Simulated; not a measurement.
## GaN (F-43m): Ca_Ga, q = −1

One charge state (−1) of a substitutional impurity in GaN (F-43m), run in a cell of 54 host atoms with 1 Ga taken out and 1 Ca put in.

Calculated with an electronic-structure code; plane-wave PAW DFT, r2SCAN; relaxation and single points of a defect supercell at fixed charge in a uniform background.

## 1. The structure

The cell holds 54 atoms: 26 Ga, 27 N and 1 Ca. Its edges and angles: a = 9.542 Å, b = 9.542 Å, c = 9.542 Å, α = 60.0°, β = 60.0°, γ = 60.0°. It derives from GaN (space group F-43m). Nearest the centre at fractional (0.333, 0.667, 0.667): Ca35 at 0.00 Å, N30 at 1.95 Å, N18 at 1.95 Å, N34 at 1.95 Å, N36 at 1.95 Å, Ga33 at 3.18 Å, Ga17 at 3.18 Å, Ga29 at 3.18 Å. The cell carries charge −1.

Structure file:

```xyz
54
Lattice="0.0000 6.7473 6.7473 6.7473 0.0000 6.7473 6.7473 6.7473 0.0000" Properties=species:S:1:pos:R:3 pbc="T T T"
Ga    0.0000    0.0000    0.0000
N     1.1245    1.1245    1.1245
Ga    2.2491    2.2491    0.0000
N     3.3736    3.3736    1.1245
Ga    4.4982    4.4982    0.0000
N     5.6227    5.6227    1.1245
Ga    2.2491    0.0000    2.2491
N     3.3736    1.1245    3.3736
Ga    4.4982    2.2491    2.2491
N     5.6227    3.3736    3.3736
Ga    6.7473    4.4982    2.2491
N     7.8718    5.6227    3.3736
Ga    4.4982    0.0000    4.4982
N     5.6227    1.1245    5.6227
Ga    6.7473    2.2491    4.4982
N     7.8718    3.3736    5.6227
Ga    8.9964    4.4982    4.4982
N    10.1209    5.6227    5.6227
Ga    0.0000    2.2491    2.2491
N     1.1245    3.3736    3.3736
Ga    2.2491    4.4982    2.2491
N     3.3736    5.6227    3.3736
Ga    4.4982    6.7473    2.2491
N     5.6227    7.8718    3.3736
Ga    2.2491    2.2491    4.4982
N     3.3736    3.3736    5.6227
Ga    4.4982    4.4982    4.4982
N     5.6227    5.6227    5.6227
Ga    6.7473    6.7473    4.4982
N     7.8718    7.8718    5.6227
Ga    4.4982    2.2491    6.7473
N     5.6227    3.3736    7.8718
Ga    6.7473    4.4982    6.7473
N     7.8718    5.6227    7.8718
Ca    8.9964    6.7473    6.7473
N    10.1209    7.8718    7.8718
Ga    0.0000    4.4982    4.4982
N     1.1245    5.6227    5.6227
Ga    2.2491    6.7473    4.4982
N     3.3736    7.8718    5.6227
Ga    4.4982    8.9964    4.4982
N     5.6227   10.1209    5.6227
Ga    2.2491    4.4982    6.7473
N     3.3736    5.6227    7.8718
Ga    4.4982    6.7473    6.7473
N     5.6227    7.8718    7.8718
Ga    6.7473    8.9964    6.7473
N     7.8718   10.1209    7.8718
Ga    4.4982    4.4982    8.9964
N     5.6227    5.6227   10.1209
Ga    6.7473    6.7473    8.9964
N     7.8718    7.8718   10.1209
Ga    8.9964    8.9964    8.9964
N    10.1209   10.1209   10.1209
```

Known beforehand: the electronic dielectric constant, 6.00, and the static one, 10.56, computed on the host (DFPT, PBEsol, on the r2SCAN cell), and a cell off the functional's own equilibrium shifts the ionic part.

The cell's shortest repeat is 9.5 Å.

## 2. Relaxing the atoms, r2SCAN

Each atom starts 0.05 Å or so off its site in a random direction: a symmetric start keeps its symmetry, and would miss off-centre moves and Jahn–Teller distortions. Forces are taken on a 2×2×2 shifted mesh. The cell holds 1 electron more than the neutral one, with a uniform background that keeps it neutral on the whole.

qm1.relax/input.yaml reads:

```yaml
crystal:
  lattice:
    - [0.0, 6.74729083, 6.74729083]
    - [6.74729083, 0.0, 6.74729083]
    - [6.74729083, 6.74729083, 0.0]
  atoms:
    - { symbol: Ga, position: [0.0, 0.0, 0.0] }
    - { symbol: "N", position: [0.08333333, 0.08333333, 0.08333333] }
    - { symbol: Ga, position: [0.0, 0.0, 0.33333333] }
    - { symbol: "N", position: [0.08333333, 0.08333333, 0.41666667] }
    - { symbol: Ga, position: [0.0, 0.0, 0.66666667] }
    - { symbol: "N", position: [0.08333333, 0.08333333, 0.75] }
    - { symbol: Ga, position: [0.0, 0.33333333, 0.0] }
    - { symbol: "N", position: [0.08333333, 0.41666667, 0.08333333] }
    - { symbol: Ga, position: [0.0, 0.33333333, 0.33333333] }
    - { symbol: "N", position: [0.08333333, 0.41666667, 0.41666667] }
    - { symbol: Ga, position: [0.0, 0.33333333, 0.66666667] }
    - { symbol: "N", position: [0.08333333, 0.41666667, 0.75] }
    - { symbol: Ga, position: [0.0, 0.66666667, 0.0] }
    - { symbol: "N", position: [0.08333333, 0.75, 0.08333333] }
    - { symbol: Ga, position: [0.0, 0.66666667, 0.33333333] }
    - { symbol: "N", position: [0.08333333, 0.75, 0.41666667] }
    - { symbol: Ga, position: [0.0, 0.66666667, 0.66666667] }
    - { symbol: "N", position: [0.08333333, 0.75, 0.75] }
    - { symbol: Ga, position: [0.33333333, 0.0, 0.0] }
    - { symbol: "N", position: [0.41666667, 0.08333333, 0.08333333] }
    - { symbol: Ga, position: [0.33333333, 0.0, 0.33333333] }
    - { symbol: "N", position: [0.41666667, 0.08333333, 0.41666667] }
    - { symbol: Ga, position: [0.33333333, 0.0, 0.66666667] }
    - { symbol: "N", position: [0.41666667, 0.08333333, 0.75] }
    - { symbol: Ga, position: [0.33333333, 0.33333333, 0.0] }
    - { symbol: "N", position: [0.41666667, 0.41666667, 0.08333333] }
    - { symbol: Ga, position: [0.33333333, 0.33333333, 0.33333333] }
    - { symbol: "N", position: [0.41666667, 0.41666667, 0.41666667] }
    - { symbol: Ga, position: [0.33333333, 0.33333333, 0.66666667] }
    - { symbol: "N", position: [0.41666667, 0.41666667, 0.75] }
    - { symbol: Ga, position: [0.33333333, 0.66666667, 0.0] }
    - { symbol: "N", position: [0.41666667, 0.75, 0.08333333] }
    - { symbol: Ga, position: [0.33333333, 0.66666667, 0.33333333] }
    - { symbol: "N", position: [0.41666667, 0.75, 0.41666667] }
    - { symbol: Ca, position: [0.33333333, 0.66666667, 0.66666667] }
    - { symbol: "N", position: [0.41666667, 0.75, 0.75] }
    - { symbol: Ga, position: [0.66666667, 0.0, 0.0] }
    - { symbol: "N", position: [0.75, 0.08333333, 0.08333333] }
    - { symbol: Ga, position: [0.66666667, 0.0, 0.33333333] }
    - { symbol: "N", position: [0.75, 0.08333333, 0.41666667] }
    - { symbol: Ga, position: [0.66666667, 0.0, 0.66666667] }
    - { symbol: "N", position: [0.75, 0.08333333, 0.75] }
    - { symbol: Ga, position: [0.66666667, 0.33333333, 0.0] }
    - { symbol: "N", position: [0.75, 0.41666667, 0.08333333] }
    - { symbol: Ga, position: [0.66666667, 0.33333333, 0.33333333] }
    - { symbol: "N", position: [0.75, 0.41666667, 0.41666667] }
    - { symbol: Ga, position: [0.66666667, 0.33333333, 0.66666667] }
    - { symbol: "N", position: [0.75, 0.41666667, 0.75] }
    - { symbol: Ga, position: [0.66666667, 0.66666667, 0.0] }
    - { symbol: "N", position: [0.75, 0.75, 0.08333333] }
    - { symbol: Ga, position: [0.66666667, 0.66666667, 0.33333333] }
    - { symbol: "N", position: [0.75, 0.75, 0.41666667] }
    - { symbol: Ga, position: [0.66666667, 0.66666667, 0.66666667] }
    - { symbol: "N", position: [0.75, 0.75, 0.75] }
  host:
    repeats: [3, 3, 3]
    atoms:
      - { symbol: Ga, position: [0.0, 0.0, 0.0] }
      - { symbol: "N", position: [0.25, 0.25, 0.25] }
total_charge: -1
basis:
  ecutwfc: 500
  xc_grid: 2
hamiltonian:
  xc: r2scan
  pseudopotentials: { kind: paw, paw: { folder: soft_1 } }
kpoints:
  mp_grid: { grid: [2, 2, 2], shift: [0.5, 0.5, 0.5] }
scf:
  occupations: { method: fixed }
  max_iter: 80
output:
  forces: true
  charged_corrections:
    epsilon: 6.0
    static_epsilon: 10.56
    defect_position: [0.333333, 0.666667, 0.666667]
relax:
  f_tol: 0.02
  max_steps: 80
  random_displacement: { amplitude: 0.05, seed: 9546 }
checkpoint:
  write: "../qm1.relax.run"
  compress: false
  write_wavefunctions: true
  write_every: 100000
```

The run is started by

```bash
$ dft run input.yaml --threads 4 --pin off --max-ram 15073MiB --backend cpu --events-out ev --progress --plain --runs-dir out
```

Numbers of over 12 decimals in the logs are rounded to 6 here.

What it wrote:

```text
[... repeated set-up lines and file paths are left out, and long positions are rounded to six places ...]
Engine: dft, aarch64-unknown-linux-gnu
Pseudopotentials: kind: paw
Pseudopotential: Ga, paw, valence charge 13, recommended cutoff 500 eV (meta_gga), soft_1/Ga.paw
Pseudopotential: N, paw, valence charge 5, recommended cutoff 500 eV (meta_gga), soft_1/N.paw
Pseudopotential: Ca, paw, valence charge 10, recommended cutoff 500 eV (meta_gga), soft_1/Ca.paw
Functional definition: r2SCAN
  parameter k0 = 0.174
  parameter k1 = 0.065
  parameter a1 = 4.9479
  exchange = r2scan_x(k0 = k0, k1 = k1, a1 = a1)
  correlation = r2scan_c
Crystal: 54 atoms, lattice volume = 614.353 Å³
Basis set: ecut = 500 eV, 15593 PW (Γ), exchange–correlation on 144×144×144 points (8 copies of the dense FFT grid, shifted against one another)
Bands: 296, of which v1, the nominal top of the filled ones, is band 242 counted from 1 (241 counted from 0)
Symmetry: 1 space group operations
k-points: 4 of 8 (time reversal used)
Non-local potential: Ga, projectors of the file, l = 0: 2, l = 1: 2, l = 2: 3, l = 3: 1
Non-local potential: N, projectors of the file, l = 0: 2, l = 1: 2, l = 2: 1
Non-local potential: Ca, projectors of the file, l = 0: 3, l = 1: 2, l = 2: 2
PAW form: soft (Blöchl's): semilocal exchange-correlation on the pseudo side does not see the compensation charge
PAW frozen core: Ga, regenerated for the run's functional (the file was generated under x = pbe(κ = 0.804, μ = 0.219515), c = pbe(β = 0.066725))
PAW frozen core: N, regenerated for the run's functional (the file was generated under x = pbe(κ = 0.804, μ = 0.219515), c = pbe(β = 0.066725))
PAW frozen core: Ca, regenerated for the run's functional (the file was generated under x = pbe(κ = 0.804, μ = 0.219515), c = pbe(β = 0.066725))
PAW one-centre angular grid: Ga, 590 points (default); XC on 160 Gauss nodes
PAW one-centre angular grid: N, 302 points (default); XC on 160 Gauss nodes
PAW one-centre angular grid: Ca, 302 points (default); XC on 160 Gauss nodes
Initial density: superposition of atomic densities (chi_scale 0.1, normalization cell, long waves kept (reshape's long-wave potential 0.13 eV rms))
Initial wavefunctions: pseudopotential atomic-orbital guess
Functional: x = r2scan, c = r2scan; τ floored in thin density (d = 2e-4 eV/Å³)
SCF iter   1: F=—  HF=-110795.656281 eV  |F-HF|=—  |Δ(HF+E_count)|=         —  Δρ=1.13e-1  dr2=8.49e1  dr2_τ=8.41e0  ethr=3.10e-3  ⟨swp⟩=5.2  Hψ=3485  notcnv=0  defer=206
preconditioner: auto → Resta (q_TF=auto, 2.622 Å⁻¹)  ε∞=4.5  [insulator: Δε(μ)=3.153 eV  Ē_g=17.470 eV  n_scr=168 (ndim 8)  ℏωp=32.9 eV  f_vac=0.000  ε∞_Penn≈4.5]
SCF iter   2: F=—  HF=-110777.683349 eV  |F-HF|=—  |Δ(HF+E_count)|=    1.80e1  Δρ=5.14e-2  dr2=1.36e1  dr2_τ=1.02e0  ethr=3.10e-3  ⟨swp⟩=4.0  Hψ=2295  notcnv=0  defer=205
SCF iter   3: F=—  HF=-110777.836421 eV  |F-HF|=—  |Δ(HF+E_count)|=   1.53e-1  Δρ=1.69e-2  dr2=1.60e0  dr2_τ=1.27e-1  ethr=2.81e-3  ⟨swp⟩=3.5  Hψ=2061  notcnv=0  defer=202
SCF iter   4: F=—  HF=-110777.788236 eV  |F-HF|=—  |Δ(HF+E_count)|=   4.82e-2  Δρ=3.96e-3  dr2=8.99e-2  dr2_τ=8.53e-3  ethr=3.30e-4  ⟨swp⟩=2.5  Hψ=1665  notcnv=0  defer=207
SCF iter   5: F=—  HF=-110777.802501 eV  |F-HF|=—  |Δ(HF+E_count)|=   1.43e-2  Δρ=2.56e-3  dr2=2.17e-2  dr2_τ=9.04e-4  ethr=1.86e-5  ⟨swp⟩=2.8  Hψ=2023  notcnv=0  defer=207
SCF iter   6: F=—  HF=-110777.797462 eV  |F-HF|=—  |Δ(HF+E_count)|=   5.04e-3  Δρ=5.32e-4  dr2=1.65e-3  dr2_τ=7.87e-5  ethr=4.48e-6  ⟨swp⟩=2.0  Hψ=1945  notcnv=0  defer=208
SCF iter   7: F=—  HF=-110777.797745 eV  |F-HF|=—  |Δ(HF+E_count)|=   2.83e-4  Δρ=1.79e-4  dr2=1.74e-4  dr2_τ=2.84e-5  ethr=3.42e-7  ⟨swp⟩=2.0  Hψ=2111  notcnv=0  defer=208
SCF iter   8: F=—  HF=-110777.797748 eV  |F-HF|=—  |Δ(HF+E_count)|=   3.54e-6  Δρ=6.26e-5  dr2=2.14e-5  dr2_τ=2.36e-6  ethr=3.60e-8  ⟨swp⟩=2.0  Hψ=1937  notcnv=0  defer=208
SCF iter   9: F=-110777.797762 eV  HF=-110777.797762 eV  |F-HF|=5.63e-7  |Δ(HF+E_count)|=   1.40e-5  Δρ=2.01e-5  dr2=2.64e-6  dr2_τ=2.30e-7  ethr=2.07e-9  ⟨swp⟩=4.0  Hψ=3305  notcnv=0
SCF 1 converged in 9 iterations: F = -110777.797762 eV  dr2 = 2.64e-6
  greatest PAW one-centre occupation: 0.996 electrons in one spin orbital (limit 2), on the Ca atom at site 34 (counted from 0), in its partial waves of l = 0
relax step   1: F+E_penalty+E_count = -110777.79776190 eV  Δ(F+E_penalty+E_count) = +0.000e0 eV  max|allowed force component| = 4.693e0 eV/Å  Δτ_max = 0.0000 Å  (9 SCF iters, dr2 threshold 1.00e-5 eV, accepted)
[... the SCF cycles and remarks between the steps are left out from here to the last step ...]
relax step   2: F+E_penalty+E_count = -110780.86114056 eV  Δ(F+E_penalty+E_count) = -3.063e0 eV  max|allowed force component| = 1.448e0 eV/Å  Δτ_max = 0.1715 Å  (6 SCF iters, dr2 threshold 1.00e-4 eV, accepted)
relax step   3: F+E_penalty+E_count = -110781.40608639 eV  Δ(F+E_penalty+E_count) = -5.449e-1 eV  max|allowed force component| = 3.604e-2 eV/Å  Δτ_max = 0.1068 Å  (6 SCF iters, dr2 threshold 1.00e-4 eV, accepted)
relax step   4: F+E_penalty+E_count = -110781.40609328 eV  Δ(F+E_penalty+E_count) = -6.888e-6 eV  max|allowed force component| = 3.596e-2 eV/Å  Δτ_max = 0.0000 Å  (4 SCF iters, accepted)
SCF iter   1: F=—  HF=-110781.406342 eV  |F-HF|=—  |Δ(HF+E_count)|=         —  Δρ=3.77e-4  dr2=3.50e-4  dr2_τ=7.86e-4  ethr=1.03e-6  ⟨swp⟩=4.0  Hψ=2664  notcnv=0  defer=208
SCF iter   2: F=—  HF=-110781.406691 eV  |F-HF|=—  |Δ(HF+E_count)|=   3.49e-4  Δρ=1.99e-4  dr2=9.49e-5  dr2_τ=2.38e-6  ethr=7.23e-8  ⟨swp⟩=2.0  Hψ=2260  notcnv=0  defer=204
SCF iter   3: F=—  HF=-110781.406624 eV  |F-HF|=—  |Δ(HF+E_count)|=   6.74e-5  Δρ=4.19e-5  dr2=1.47e-5  dr2_τ=2.01e-6  ethr=1.96e-8  ⟨swp⟩=2.0  Hψ=1955  notcnv=0  defer=193
SCF iter   4: F=—  HF=-110781.406622 eV  |F-HF|=—  |Δ(HF+E_count)|=   1.23e-6  Δρ=1.54e-5  dr2=1.69e-6  dr2_τ=1.96e-7  ethr=3.04e-9  ⟨swp⟩=2.0  Hψ=1858  notcnv=0  defer=193
SCF iter   5: F=—  HF=-110781.406623 eV  |F-HF|=—  |Δ(HF+E_count)|=   1.33e-7  Δρ=5.68e-6  dr2=2.59e-7  dr2_τ=8.57e-9  ethr=3.49e-10  ⟨swp⟩=2.0  Hψ=1851  notcnv=0  defer=193
SCF iter   6: F=-110781.406623 eV  HF=-110781.406623 eV  |F-HF|=5.53e-8  |Δ(HF+E_count)|=   3.07e-8  Δρ=2.54e-6  dr2=3.60e-8  dr2_τ=2.67e-9  ethr=2.07e-11  ⟨swp⟩=4.0  Hψ=3656  notcnv=0
SCF 5 converged in 6 iterations: F = -110781.406623 eV  dr2 = 3.60e-8
relax step   5: F+E_penalty+E_count = -110781.40662258 eV  Δ(F+E_penalty+E_count) = -5.293e-4 eV  max|allowed force component| = 5.523e-3 eV/Å  Δτ_max = 0.0028 Å  (6 SCF iters, accepted)
NSCF: frozen V_eff on 4 k-points
the band table was solved once a step of the walk had ended and its energy, with any forces and stress, was formed, with the checks that follow a solve (4779 applications of the Hamiltonian). They found nothing against the state; [...]
iter 1 solved again at ethr=7.45e-12 eV; its pass at ethr=3.10e-3 eV (dr2=3.61e-8 eV) is discarded
SCF iter   1: F=—  HF=-110781.406623 eV  |F-HF|=—  |Δ(HF+E_count)|=         —  Δρ=2.54e-6  dr2=3.60e-8  dr2_τ=2.67e-9  ethr=7.45e-12  ⟨swp⟩=1.0  Hψ=3296  notcnv=0
SCF iter   2: F=-110781.406623 eV  HF=-110781.406623 eV  |F-HF|=1.16e-10  |Δ(HF+E_count)|=   1.80e-8  Δρ=9.20e-7  dr2=5.73e-9  dr2_τ=5.92e-10  ethr=7.44e-12  ⟨swp⟩=4.0  Hψ=3414  notcnv=0
SCF 6 converged in 2 iterations: F = -110781.406623 eV  dr2 = 5.73e-9
NSCF: frozen V_eff on 4 k-points
the band table was solved once a step of the walk had ended and its energy, with any forces and stress, was formed, with the checks that follow a solve (3574 applications of the Hamiltonian). They found nothing against the state; [...]
SCF converged after 2 iterations
Free energy (F): -110781.406623 eV
Harris-Foulkes:  -110781.406623 eV  (|F-HF|=1.16e-10)
Internal energy: -110781.406623 eV  (E = F + TS)
E sigma→0 (E₀):  -110781.406623 eV
Fermi energy:    9.717149 eV
--- Per-component energies (eV) ---
  E_band       = -442.885323
  E_kinetic    = 6674.014666
  E_local      = -37759.449154  (includes V_loc(G=0)·N_el)
  E_nonlocal   = -1251.367160
  E_hartree    = 23727.583457
  E_xc         = -3216.137502
  E_vxc        = -3929.475170  (∫ρ·V_xc dr)
  E_paw        = -56679.827220  (= ΣΔE_a)
  E_vpaw       = -11847.339844  (= ΣTr[D̂ρ^β])
  E_aug_tail   = 0.000489  (compensation charges beyond the density's cutoff)
  E_vtau       = 215.564685  (kinetic-family band-sum trace: ∫τ·v_τ [+ j·A + Jᵃ·Aᵃ] dr)
  E_ewald      = -42258.225584
  E_core_change = -17.998614  (= ΣΔE_core)
  E_smearing   = -0.000000  (= −TS)
  E_closure    = -0.000000  (closes the sum)
  E_deformation_potential = -18.301725  (in the stress; not in F)
  Σ components = -110781.406623   (vs F -110781.406623, Δ=0.00e0)
--- Forces (eV/Å), atoms counted from 1 ---
  atom   1  Ga    -0.00520579    -0.00047081    -0.00093727
  atom   2  N      0.00072003     0.00009798    -0.00090166
  [... 14 atoms left out ...]
  atom  17  Ga     0.00138951     0.00415779     0.00403687
  atom  18  N      0.00075667    -0.00036748    -0.00071336
  [... 6 atoms left out ...]
  atom  25  Ga    -0.00024834    -0.00387300     0.00388116
  [... 3 atoms left out ...]
  atom  29  Ga     0.00353889     0.00043142     0.00371271
  atom  30  N     -0.00032684     0.00134590     0.00004595
  [... 2 atoms left out ...]
  atom  33  Ga     0.00394567     0.00392012     0.00179491
  atom  34  N      0.00015424    -0.00129582    -0.00111089
  atom  35  Ca    -0.00090458     0.00099726    -0.00175769
  atom  36  N      0.00050699     0.00015316     0.00260886
  [... 10 atoms left out ...]
  atom  47  Ga     0.00534274    -0.00320762    -0.00023320
  [... 7 atoms left out ...]
  max |Σ_I F_I| component: 3.54e-3 eV/Å
--- Charged-cell corrections in eV (Makov–Payne, q = -1.000 e, ε = 10.560) ---
  F (periodic)     = -110781.406623  (uncorrected; the corrections below are reported, never added to it)
  E_corr1          = +0.231646  (monopole, q²α_M/2εL)
  F Makov-Payne    = -110781.174977  (F + E_corr1; no measured alignment; for a localised charge, not one spread in a band: unchecked)
  no potential alignment in this run, which stands beside a crystal: run the host's input off dft write-host-input, and read the two finished runs by dft place-levels (neither reads a slab, a wire or a sheet, whose cell leaves a vacuum)
--- Band table (eV) ---
  k-point 0: bands = ["-29.0486", "-9.6560", "-9.6558", "-9.6558", [... 288 left out ...] "18.8192", "18.8193", "18.8724", "19.2144"]
  k-point 1: bands = ["-29.0486", "-9.6570", "-9.6560", "-9.6559", [... 288 left out ...] "18.6013", "18.6164", "18.7075", "19.2282"]
  [... further k-points left out ...]
--- Relaxed structure (5 steps of the walk, 5 accepted, 0 SCFs on fresh bases) ---
  F+E_penalty+E_count = -110781.40662258 eV   max|allowed force component| = 5.523e-3 eV/Å
  atoms:
    - { symbol: Ga, position: [0.000450, -0.000561, -0.000987] }
    - { symbol: N, position: [0.083563, 0.083144, 0.082715] }
    [... 14 atoms left out ...]
    - { symbol: Ga, position: [-0.003427, 0.668026, 0.667595] }
    - { symbol: N, position: [0.053551, 0.759836, 0.759367] }
    [... 6 atoms left out ...]
    - { symbol: Ga, position: [0.334834, 0.329792, -9.00726562993448e-5] }
    [... 3 atoms left out ...]
    - { symbol: Ga, position: [0.334821, 0.329791, 0.667603] }
    - { symbol: N, position: [0.426600, 0.386807, 0.759363] }
    [... 2 atoms left out ...]
    - { symbol: Ga, position: [0.334837, 0.668036, 0.329310] }
    - { symbol: N, position: [0.426653, 0.759858, 0.386228] }
    - { symbol: Ca, position: [0.333355, 0.666625, 0.666029] }
    - { symbol: N, position: [0.426631, 0.759844, 0.759397] }
    [... 10 atoms left out ...]
    - { symbol: Ga, position: [0.667155, 0.329770, 0.667599] }
    [... 7 atoms left out ...]
```

It took 5.9 min on 4 threads of Arm Neoverse V1, shared host; peak memory 5.3 GiB; 23 min of CPU time.

Step by step:

```
step  energy less that of the first step (eV)  largest force component (eV/Å)
   1                                   0.0000                          4.6932
   2                                  -3.0634                          1.4482
   3                                  -3.6083                          0.0360
   4                                  -3.6083                          0.0360
   5                                  -3.6089                          0.0055
```

The atoms that moved most (Å, from the sites as typed, ahead of the random displacement, the mean shift of all atoms taken out):

```
atom      dx      dy      dz  length
 N34  -0.134  -0.134   0.135   0.233
 N36   0.134   0.134   0.134   0.233
 N18   0.134  -0.134  -0.134   0.232
 N30  -0.134   0.134  -0.134   0.232
Ga21  -0.020  -0.014   0.013   0.028
Ga33  -0.013  -0.013   0.020   0.028
Ga23   0.013   0.020   0.013   0.028
Ga51  -0.013  -0.020   0.013   0.028
```

The largest force component ends at 0.0055 eV/Å, within the tolerance of 0.02 eV/Å. The energy fell by 3.61 eV, counted from the randomly displaced start.

Neighbours of Ca35 at the end:

| atom | distance (Å) |
| --- | --- |
| N34 | 2.180 |
| N18 | 2.180 |
| N30 | 2.180 |
| N36 | 2.180 |
| Ga21 | 3.199 |
| Ga33 | 3.199 |
| Ga51 | 3.199 |
| Ga23 | 3.199 |
| Ga5 | 3.199 |
| Ga17 | 3.200 |
| Ga53 | 3.200 |
| Ga29 | 3.200 |
| Ga13 | 3.200 |
| Ga47 | 3.200 |
| Ga31 | 3.200 |
| Ga25 | 3.200 |

[end of part 1 of 2]

[Logs are printed without paths, hosts, clocks, repeated set-up lines and the standing remarks that a program may print on its own settings, such as how far it seeks lower states.]

[Hosts, paths, dates, database ids (printed as entryN), source tags and the programs' standing remarks are cut or masked in the printed files.]

[A defect's name tells the site on which it was built; relaxed atoms can leave that site.]

[For some hosts the program warned that the k-mesh of the response run may be too coarse for force constants and the static dielectric constant; such warnings are not shown here.]
